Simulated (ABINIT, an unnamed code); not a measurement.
# CsH (Pm-3m): G0W0 with ABINIT, start to end, part 3 of 3

Aim: the G0W0 gap of CsH (Pm-3m) on LDA, step by step.

ABINIT 10.8.3.22 (patched build); LDA and many-body steps on it, plane waves. Known limits of the many-body steps: not at the basis limit; no spin-orbit coupling; coarse k mesh.

So far. Step 3 (Bands along the symmetry lines): The gap is 2.297 eV, as in the run before at this level. Step 4 (Empty states on the mesh, 4×4×4 mesh, 103 bands): On this mesh the gap is 2.297 eV.

### 5. Screening, 4×4×4 mesh, 95 bands, screening to 176.9 eV

The RPA dielectric matrix is built and inverted for each q.

This step: RPA screening on LDA, plane waves, norm-conserving pseudopotentials.

File run.abi:

```
acell 3*1.0 Angstrom
rprim 
  3.818408540000 0.000000000000 0.000000000000
  0.000000000000 3.818408540000 0.000000000000
  0.000000000000 0.000000000000 3.818408540000
ntypat 2
znucl 55 1
natom 2
typat 1 2
xred 
  0.000000000000 0.000000000000 0.000000000000
  0.500000000000 0.500000000000 0.500000000000
pp_dirpath "pseudos"
pseudos "Cs.upf, H.upf"
ecut 31
ngkpt 4 4 4
nshiftk 1
shiftk 0 0 0
kptopt 1
chksymbreak 0
istwfk *1
occopt 1
irdwfk 1
optdriver 3
nband 95
ecuteps 6.5
inclvkb 2
awtr 1
symchi 1
indata_prefix "in"
outdata_prefix "out"
tmpdata_prefix "tmp"
```

The run is started by

```sh
$ abinit run.abi > log
```

Numbers of over 12 decimals in the logs are rounded to 6 here.

Log:

```text
.Version 10.8.3.22 of ABINIT. v10.8.2 released Aug 2026.

 Symmetries : space group Pm -3 m (#221); Bravais cP (primitive cubic)
[... echo of the input left out ...]
== DATASET  1 ==================================================================
-   mpi_nproc: 1, omp_nthreads: -1 (-1 if OMP is not activated)

--- !DatasetInfo
iteration_state: {dtset: 1, }
dimensions: {natom: 2, nkpt: 10, mband: 95, nsppol: 1, nspinor: 1, nspden: 1, mpw: 3136, }
cutoff_energies: {ecut:  31.0, pawecutdg:  -1.0, }
electrons: {nelect:   1.00000000E+01, charge:   0.00000000E+00, occopt:   1.00000000E+00, tsmear:   1.00000000E-02, }

 SCREENING: Calculation of the susceptibility and dielectric matrices

 Based on a program developped by R.W. Godby, V. Olevano, G. Onida, and L. Reining.
 Incorporated in ABINIT by V. Olevano, G.-M. Rignanese, and M. Torrent.
.Using double precision arithmetic ; gwpc =  8

[... cell and pseudopotentials left out ...]
--------------------------------------------------------------------------------

 ==== K-mesh for the wavefunctions ====
 Number of points in the irreducible wedge :    10
[... list of points left out ...]
 Together with 48 symmetry operations and time-reversal symmetry
 yields    64 points in the full Brillouin Zone.

 ==== Q-mesh for the screening function ====
 Number of points in the irreducible wedge :    10
[... list of points left out ...]
 Together with 48 symmetry operations and time-reversal symmetry
 yields    64 points in the full Brillouin Zone.

 setmesh: FFT mesh size selected  =    27x   27x   27
          total number of points  =        19683

 vcoul_init : cutoff-mode = AUXILIARY_FUNCTION
 q-points for optical limit:   1
     1)      0.000010    0.000020    0.000030

- screening: taking advantage of time-reversal symmetry
- Maximum band index for partially occupied states nbvw = 5
- Remaining bands to be divided among processors   nbcw = 90
- Number of bands treated by each node ~90

 Number of electrons calculated from density =   10.0000; Expected =   10.0000
 average of density, n =  0.026617
 r_s =    2.0777
 omega_plasma =   15.7374 [eV]

 calculating chi0 at frequencies [eV] :
  1    0.000000E+00    0.000000E+00
  2    0.000000E+00    1.573743E+01

--------------------------------------------------------------------------------
  q-point number  1        q = ( 0.000000, 0.000000, 0.000000) [r.l.u.]
--------------------------------------------------------------------------------
[... chi0 elements left out ...]
 For q-point:  0.000010 0.000020 0.000030
  dielectric constant =   3.8372
  dielectric constant without local fields =   4.3597

  Average fulfillment of the sum rule on Im[epsilon] for q-point    1 :     90.21  [%]
[... wings left out ...]
  q-point number  2        q = ( 0.250000, 0.000000, 0.000000) [r.l.u.]
--------------------------------------------------------------------------------
[... chi0 elements left out ...]
  Average fulfillment of the sum rule on Im[epsilon] for q-point    2 :    102.76  [%]

 [... 8 further q-points ...]
```

This step gave:

- ε∞ with local fields, on this mesh, along the program's q direction: 3.837
- the same without local fields: 4.360
- plasma frequency: 15.74 eV
- plane waves in the screening matrix: 305

Local fields lower ε∞ by 12 %. On a Γ-centred mesh this coarse the value itself is usually too large, while a short band sum pulls it down.

### 6. Self-energy, 4×4×4 mesh, 95 bands, screening to 176.9 eV

The self-energy is evaluated for the states that the input lists, and the levels follow from it, in one-shot runs by the linearised quasiparticle equation.

This step: G0W0 on LDA, plane waves, norm-conserving pseudopotentials.

Changes to run.abi since step 5:

```diff
@@ -23,8 +23,19 @@
 irdwfk 1
-optdriver 3
+optdriver 4
 nband 95
+gwcalctyp 0
+ecutsigx 31
+symsigma 1
+nkptgw 3
+kptgw 
+  0.5000000000 0.5000000000 0.5000000000
+  0.5000000000 0.0000000000 0.0000000000
+  0.0000000000 0.0000000000 0.0000000000
+bdgw 
+  2 8
+  3 7
+  2 7
 ecuteps 6.5
-inclvkb 2
-awtr 1
-symchi 1
+irdscr 1
+ppmodel 1
 indata_prefix "in"
```

The run is started by

```sh
$ abinit run.abi > log
```

Log:

```text
.Version 10.8.3.22 of ABINIT. v10.8.2 released Aug 2026.

 Symmetries : space group Pm -3 m (#221); Bravais cP (primitive cubic)
[... echo of the input left out ...]
== DATASET  1 ==================================================================
-   mpi_nproc: 1, omp_nthreads: -1 (-1 if OMP is not activated)

--- !DatasetInfo
iteration_state: {dtset: 1, }
dimensions: {natom: 2, nkpt: 10, mband: 95, nsppol: 1, nspinor: 1, nspden: 1, mpw: 3136, }
cutoff_energies: {ecut:  31.0, pawecutdg:  -1.0, }
electrons: {nelect:   1.00000000E+01, charge:   0.00000000E+00, occopt:   1.00000000E+00, tsmear:   1.00000000E-02, }

 SIGMA: Calculation of the GW corrections

 Based on a program developped by R.W. Godby, V. Olevano, G. Onida, and L. Reining.
 Incorporated in ABINIT by V. Olevano, G.-M. Rignanese, and M. Torrent.
.Using double precision arithmetic ; gwpc =  8

[... cell and pseudopotentials left out ...]
--------------------------------------------------------------------------------

 ==== K-mesh for the wavefunctions ====
 Number of points in the irreducible wedge :    10
[... list of points left out ...]
 Together with 48 symmetry operations and time-reversal symmetry
 yields    64 points in the full Brillouin Zone.

 ==== Q-mesh for screening function ====
 Number of points in the irreducible wedge :    10
[... list of points left out ...]
 Together with 48 symmetry operations and time-reversal symmetry
 yields    64 points in the full Brillouin Zone.

 vcoul_init : cutoff-mode = AUXILIARY_FUNCTION
 q-points for optical limit:   1
     1)      0.000010    0.000020    0.000030
 setmesh: FFT mesh size selected  =    40x   40x   40
          total number of points  =        64000

 Number of electrons calculated from density =   10.0000; Expected =   10.0000
 average of density, n =  0.026617
 r_s =    2.0777
 omega_plasma =   15.7374 [eV]

 === KS Band Gaps ===
  >>>> For spin  1
   Minimum direct gap =   2.4881 [eV], located at k-point      :   0.5000  0.5000  0.5000
   Fundamental gap    =   2.2974 [eV], Top of valence bands at :   0.5000  0.5000  0.5000
                                       Bottom of conduction at :   0.5000  0.0000  0.0000
 SIGMA fundamental parameters:
 PLASMON POLE MODEL  1
 number of plane-waves for SigmaX                 3071
 number of plane-waves for SigmaC and W            305
 number of plane-waves for wavefunctions          3071
 number of bands                                    95
 number of independent spin polarizations            1
 number of spinorial components                      1
 number of k-points in IBZ                          10
 number of q-points in IBZ                          10
 number of symmetry operations                      48
 number of k-points in BZ                           64
 number of q-points in BZ                           64
 number of frequencies for dSigma/dE                 9
 frequency step for dSigma/dE [eV]                0.25
 number of omega for Sigma on real axis              0
 max omega for Sigma on real axis  [eV]           0.00
 zcut for avoiding poles [eV]                     0.10

 EPSILON^-1 parameters (SCR file):
 dimension of the eps^-1 matrix on file            305
 dimension of the eps^-1 matrix used               305
 number of plane-waves for wavefunctions          3071
 number of bands                                    95
 number of q-points in IBZ                          10
 number of frequencies                               2
 number of real frequencies                          1
 number of imag frequencies                          1

 matrix elements of self-energy operator (all in [eV])

 Perturbative Calculation

--- !SelfEnergy_ee
iteration_state: {dtset: 1, }
kpoint     : [   0.500,    0.500,    0.500, ]
spin       : 1
KS_gap     :    2.488
QP_gap     :    4.462
Delta_QP_KS:    1.974
data: !SigmaeeData |
     Band     E0 <VxcDFT>   SigX SigC(E0)      Z dSigC/dE  Sig(E)    E-E0       E
        2  -6.265 -12.525 -17.202   2.577   0.772  -0.296 -14.146  -1.621  -7.885
        3  -6.265 -12.525 -17.202   2.577   0.772  -0.296 -14.146  -1.621  -7.885
        4  -6.265 -12.525 -17.202   2.577   0.772  -0.296 -14.146  -1.621  -7.885
        5   2.652  -9.762 -12.821   1.439   0.769  -0.300 -11.009  -1.247   1.406
        6   5.141  -7.818  -3.689  -3.244   0.822  -0.217  -7.091   0.727   5.868
        7   5.141  -7.818  -3.689  -3.244   0.822  -0.217  -7.091   0.727   5.868
        8   5.141  -7.818  -3.689  -3.244   0.822  -0.217  -7.091   0.727   5.868

--- !SelfEnergy_ee
iteration_state: {dtset: 1, }
kpoint     : [   0.500,    0.000,    0.000, ]
spin       : 1
KS_gap     :    2.559
QP_gap     :    4.628
Delta_QP_KS:    2.069
data: !SigmaeeData |
     Band     E0 <VxcDFT>   SigX SigC(E0)      Z dSigC/dE  Sig(E)    E-E0       E
        3  -5.102 -13.267 -17.637   2.328   0.779  -0.283 -14.858  -1.591  -6.693
        4  -5.102 -13.267 -17.637   2.328   0.779  -0.283 -14.858  -1.591  -6.693
        5   2.391 -10.032 -13.255   1.553   0.771  -0.296 -11.320  -1.289   1.102
[...]
--- !SelfEnergy_ee
iteration_state: {dtset: 1, }
kpoint     : [   0.000,    0.000,    0.000, ]
spin       : 1
KS_gap     :    5.220
QP_gap     :    7.406
Delta_QP_KS:    2.186
data: !SigmaeeData |
     Band     E0 <VxcDFT>   SigX SigC(E0)      Z dSigC/dE  Sig(E)    E-E0       E
[...]
3  -5.262 -13.128 -17.540   2.365   0.778  -0.285 -14.721  -1.593  -6.856
        4  -5.262 -13.128 -17.540   2.365   0.778  -0.285 -14.721  -1.593  -6.856
        5   0.539  -8.712 -12.293   1.927   0.764  -0.308  -9.977  -1.264  -0.726
        6   5.759  -8.498  -3.789  -3.580   0.817  -0.225  -7.576   0.922   6.680
        7   5.759  -8.498  -3.789  -3.580   0.817  -0.225  -7.576   0.922   6.680

== END DATASET(S) ==============================================================
================================================================================

 -outvars: echo values of variables after computation  --------
           etotal      0.0000000000E+00
            nband          95
             nkpt          10
          spgroup         221
 [... the other variables as echoed above ...]

 Calculation completed.
```

This step gave:

```yaml
g0w0_gap_on_the_points_computed: 4.324 eV
starting_gap_on_the_mesh: 2.297 eV
k_of_the_valence_top: 0.5, 0.5, 0.5
k_of_the_conduction_bottom: 0.5, 0, 0
z_at_the_valence_top: 0.769
z_at_the_conduction_bottom: 0.824
least_direct_g0w0_gap_on_the_computed_points: 4.462 eV
```

The gap on the mesh goes from 2.30 eV to 4.32 eV, a correction of +2.03 eV.

Limits: finite bands, cutoff and mesh; no spin-orbit coupling; coarse k mesh. v1 is the top filled band, c1 the lowest empty one. The levels before and after the correction (eV, zero at the valence-band top of each column):

|  | conduction bottom | valence top |
| --- | --- | --- |
| Kohn-Sham | 2.30 | 0.00 |
| G0W0 | 4.32 | 0.00 |

|  | level | energy (eV) |
| --- | --- | --- |
| Kohn-Sham | (0.5 0.5 0.5) v4-v2 | -8.917 |
| Kohn-Sham | (0.5 0.5 0.5) v1 | 0.000 |
| Kohn-Sham | (0.5 0.5 0.5) c1-c3 | 2.488 |
| Kohn-Sham | (0.5 0 0) v3-v2 | -7.754 |
| Kohn-Sham | (0.5 0 0) v1 | -0.262 |
| Kohn-Sham | (0.5 0 0) c1 | 2.297 |
| Kohn-Sham | (0.5 0 0) c2 | 3.906 |
| G0W0 | (0.5 0.5 0.5) v4-v2 | -9.291 |
| G0W0 | (0.5 0.5 0.5) v1 | 0.000 |
| G0W0 | (0.5 0.5 0.5) c1-c3 | 4.462 |
| G0W0 | (0.5 0 0) v3-v2 | -8.099 |
| G0W0 | (0.5 0 0) v1 | -0.304 |
| G0W0 | (0.5 0 0) c1 | 4.324 |
| G0W0 | (0.5 0 0) c2 | 6.151 |

### 8. Results

| Quantity | Value |
| --- | --- |
| LDA gap | 2.30 eV, indirect |
| G0W0 gap on the mesh | 4.32 eV |
| GW settings | 4×4×4 mesh, 95 bands, screening to 176.9 eV, Godby-Needs plasmon pole |
| known limits | not at the basis limit; no spin-orbit coupling; coarse k mesh |

**Reading.** G0W0 moves the gap on the mesh from 2.30 eV to 4.32 eV (+2.03 eV), with Z of 0.77 and 0.82 at the edges. Local fields lower the RPA ε∞ on this mesh from 4.36 to 3.84; a Γ-centred mesh this coarse tends to raise both, most where the direct gap is narrow, while a short band sum lowers them. Only 3 of the mesh's irreducible points were corrected, so a valley elsewhere could overtake. Bands and cutoff are finite, so the gap is not at the basis limit. The miss can reach some tenths of an eV and take either sign; the mesh is an error of its own. In the G0W0 run levels were corrected at 3 k points alone, so a gap called «on the mesh» is the least over those, and an edge elsewhere would be missed. The 4×4×4 mesh is coarse for this cell, which bears on the long-range parts of exchange and screening. The many-body steps are scalar-relativistic: spin-orbit coupling is not in them.

[Paths, hosts, dates, memory and timing lines, banners, echoed tables and standing remarks are left out of the program output.]

[Logs are printed without paths, hosts, clocks, repeated set-up lines and the standing remarks that a program may print on its own settings, such as how far it seeks lower states.]

[Runs of the session that timed out or met a known fault of the program may be left out.]

[Hosts, paths, dates, database ids (printed as entryN), source tags and the programs' standing remarks are cut or masked in the printed files.]

[G0W0 gaps are taken among the corrected bands and points alone; a level outside them can change the order at an edge.]

[Where the unnamed code stands beside ABINIT at settings called matched, ABINIT's density can come from a denser mesh and the files from another edition; pairs whose starting gaps differed by over 0.03 eV were left out, so agreement reads better than it is.]
